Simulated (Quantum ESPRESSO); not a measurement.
# Tuning a hybrid functional on MgO (Periclase)

Aim: the gap of MgO (Periclase) for a series of mixing parameters, and the slope.

Main program and level: Quantum ESPRESSO 7.5; DFT PBE, scalar-relativistic, plane waves, PseudoDojo norm-conserving pseudopotentials, table sr-pbe-0.4.1-standard, in the first sound run; inputs show where later runs differ.

Most raw output is cut from this account.

The database entry behind the starting cell differs from later determinations by our own check (about 0.1 % long), so it need not match the best structure at ambient conditions.

### Step 1. Set-up

Symmetry: Fm-3m, No. 225, cubic system. The conventional cell has a = 4.217 Å, b = 4.217 Å, c = 4.217 Å, α = 90.00°, β = 90.00°, γ = 90.00°. Nearest to Mg lie 6 O at 2.11 Å. Nearest to O lie 6 Mg at 2.11 Å. Farther neighbours and most contacts between anions are not listed.

### Step 2. Ground state

The semilocal ground state, on a finer mesh, as the point of departure.

File scf.in:

```
&CONTROL
  calculation = 'scf'
  prefix      = 'x'
  outdir      = './tmp'
  pseudo_dir  = './pseudo'
  tprnfor     = .true.
  tstress     = .true.
/
&SYSTEM
  ibrav       = 0
  nat         = 2
  ntyp        = 2
  ecutwfc     = 84.0
  occupations = 'fixed'
  nbnd        = 10
/
&ELECTRONS
  conv_thr         = 1.0d-12
  mixing_beta      = 0.7
  electron_maxstep = 100
/
ATOMIC_SPECIES
 Mg     24.3050  Mg.upf
 O      15.9990  O.upf
CELL_PARAMETERS angstrom
     0.000000000    2.108500000    2.108500000
     2.108500000    0.000000000    2.108500000
     2.108500000    2.108500000    0.000000000
ATOMIC_POSITIONS crystal
 Mg     0.000000000   0.000000000   0.000000000
 O      0.500000000   0.500000000   0.500000000
K_POINTS automatic
 10 10 10 0 0 0
```

Run with:

```
$ OMP_NUM_THREADS=1 mpirun -n 4 pw.x -nk 4 -in scf.in > scf.out
```

Wall time 6.4 s (4 MPI ranks of Arm Neoverse V1, shared host); peak memory 0.08 GiB; 25 s of CPU time.

Numbers from this step:

```
free energy                  : -2069.4555 eV
energy per atom              : -1034.7277 eV
volume per atom              : 9.374 Å³
pressure                     : 3.946 GPa
gap on the ground-state mesh : 4.733 eV
```

At this level the gap is 4.73 eV on the k-mesh of the self-consistent run, which can miss the band edges.

### Step 3. Hybrid run, α = 0.01

A share α of the semilocal exchange (in the screened form, of its short-range part) is replaced by exact exchange; cell, mesh and files are the same in all hybrid runs, which are listed by α.

This step: DFT HSE-type hybrid, scalar-relativistic, plane waves, PseudoDojo norm-conserving pseudopotentials, table sr-pbe-0.4.1-standard (Quantum ESPRESSO 7.5).

File scf.in:

```
&CONTROL
  calculation = 'scf'
  prefix      = 'x'
  outdir      = './tmp'
  pseudo_dir  = './pseudo'
  tprnfor     = .false.
  tstress     = .false.
/
&SYSTEM
  ibrav        = 0
  nat          = 2
  ntyp         = 2
  ecutwfc      = 84.0
  input_dft    = 'hse'
  occupations  = 'fixed'
  nbnd         = 10
  nqx1         = 3
  nqx2         = 3
  nqx3         = 3
  ecutfock     = 126
  exx_fraction = 0.01
/
&ELECTRONS
  conv_thr         = 1.0d-08
  mixing_beta      = 0.7
  electron_maxstep = 100
/
ATOMIC_SPECIES
 Mg     24.3050  Mg.upf
 O      15.9990  O.upf
CELL_PARAMETERS angstrom
     0.000000000    2.108500000    2.108500000
     2.108500000    0.000000000    2.108500000
     2.108500000    2.108500000    0.000000000
ATOMIC_POSITIONS crystal
 Mg     0.000000000   0.000000000   0.000000000
 O      0.500000000   0.500000000   0.500000000
K_POINTS automatic
 6 6 6 0 0 0
```

The job ended after 16 s (4 MPI ranks; peak memory 0.45 GiB).

This step gave:

```yaml
free_energy: -2069.3209 eV
energy_per_atom: -1034.6605 eV
gap_on_the_mesh_of_this_run: 4.802 eV
```

At α = 0.01 the gap is 4.802 eV.

### Step 4. Hybrid run, α = 0.05

Against step 3, at the same geometry, the exact exchange changes.

scf.in: that of step 3 with these lines changed.

```diff
@@ -20,3 +20,3 @@
   ecutfock     = 126
-  exx_fraction = 0.01
+  exx_fraction = 0.05
 /
```

Elapsed: 16 s, on 4 MPI ranks; peak memory 0.45 GiB; 63 s of CPU time.

At α = 0.05 the gap is 5.079 eV, +277 meV from α = 0.01.

### Step 5. Hybrid run, α = 0.1

Against step 4, at the same geometry, the exact exchange changes.

scf.in: that of step 4 with these lines changed.

```diff
@@ -20,3 +20,3 @@
   ecutfock     = 126
-  exx_fraction = 0.05
+  exx_fraction = 0.1
 /
```

Run time: 22 s. Hardware: 4 MPI ranks; peak memory 0.45 GiB.

At α = 0.1 the gap is 5.429 eV, +350 meV from α = 0.05.

### Step 6. Hybrid run, α = 0.15

The geometry of step 5 again, with the exact exchange changed.

scf.in: that of step 5 with these lines changed.

```diff
@@ -20,3 +20,3 @@
   ecutfock     = 126
-  exx_fraction = 0.1
+  exx_fraction = 0.15
 /
```

Wall time 21 s (4 MPI ranks); peak memory 0.45 GiB; 84 s of CPU time.

At α = 0.15 the gap is 5.782 eV, +354 meV from α = 0.1.

### Step 7. Hybrid run, α = 0.2

Against step 6, at the same geometry, the exact exchange changes.

scf.in: that of step 6 with these lines changed.

```diff
@@ -20,3 +20,3 @@
   ecutfock     = 126
-  exx_fraction = 0.15
+  exx_fraction = 0.2
 /
```

The job ended after 21 s (4 MPI ranks; peak memory 0.45 GiB).

At α = 0.2 the gap is 6.140 eV, +357 meV from α = 0.15.

### Step 8. Hybrid run, α = 0.25

Against step 7, at the same geometry, the exact exchange changes.

scf.in: that of step 7 with these lines changed.

```diff
@@ -20,3 +20,3 @@
   ecutfock     = 126
-  exx_fraction = 0.2
+  exx_fraction = 0.25
 /
```

Elapsed: 26 s, on 4 MPI ranks; peak memory 0.45 GiB.

At α = 0.25 the gap is 6.501 eV, +362 meV from α = 0.2.

### Step 9. Hybrid run, α = 0.3

Against step 8, at the same geometry, the exact exchange changes.

scf.in: that of step 8 with these lines changed.

```diff
@@ -20,3 +20,3 @@
   ecutfock     = 126
-  exx_fraction = 0.25
+  exx_fraction = 0.3
 /
```

It took 26 s on 4 MPI ranks; peak memory 0.45 GiB; 1.7 min of CPU time.

At α = 0.3 the gap is 6.865 eV, +364 meV from α = 0.25.

### Step 10. Hybrid run, α = 0.35

Against step 9, at the same geometry, the exact exchange changes.

scf.in: that of step 9 with these lines changed.

```diff
@@ -20,3 +20,3 @@
   ecutfock     = 126
-  exx_fraction = 0.3
+  exx_fraction = 0.35
 /
```

The job ended after 26 s (4 MPI ranks; peak memory 0.45 GiB).

At α = 0.35 the gap is 7.233 eV, +368 meV from α = 0.3.

### Step 11. Hybrid run, α = 0.4

The geometry of step 10 again, with the exact exchange changed.

scf.in: that of step 10 with these lines changed.

```diff
@@ -20,3 +20,3 @@
   ecutfock     = 126
-  exx_fraction = 0.35
+  exx_fraction = 0.4
 /
```

Wall time 26 s (4 MPI ranks); peak memory 0.45 GiB.

At α = 0.4 the gap is 7.605 eV, +371 meV from α = 0.35.

### Step 12. Hybrid run, α = 0.45

The geometry of step 11 again, with the exact exchange changed.

scf.in: that of step 11 with these lines changed.

```diff
@@ -20,3 +20,3 @@
   ecutfock     = 126
-  exx_fraction = 0.4
+  exx_fraction = 0.45
 /
```

The job ended after 31 s (4 MPI ranks; peak memory 0.45 GiB; 2 min of CPU time).

At α = 0.45 the gap is 7.979 eV, +374 meV from α = 0.4.

### Step 13. What came out

```json
{
 "α = 0.01": "gap 4.802 eV",
 "α = 0.05": "gap 5.079 eV",
 "α = 0.1": "gap 5.429 eV",
 "α = 0.15": "gap 5.782 eV",
 "α = 0.2": "gap 6.140 eV",
 "α = 0.25": "gap 6.501 eV",
 "α = 0.3": "gap 6.865 eV",
 "α = 0.35": "gap 7.233 eV",
 "α = 0.4": "gap 7.605 eV",
 "α = 0.45": "gap 7.979 eV"
}
```

In words: The gap grows almost linearly with the share α of exact exchange: E_g = 4.71 eV + 7.22 eV · α, with a largest miss of 20 meV. The exchange is screened beyond 1/ω with ω = 0.106 per bohr, so only its short-range part is mixed in. The gap is read on the 6×6×6 mesh, with exchange summed on 3×3×3 points; an extremum off the mesh would lower it, and a coarse exchange sum shifts gap and slope. Total energies of these runs are not comparable with the semilocal one. The pseudopotentials and their core corrections were made with PBE.

[Launcher and loader lines and one remark on files are left out of these logs.]

[Logs are printed without paths, hosts, clocks, repeated set-up lines and the standing remarks that a program may print on its own settings, such as how far it seeks lower states.]

[Hosts, paths, dates, database ids (printed as entryN), source tags and the programs' standing remarks are cut or masked in the printed files.]
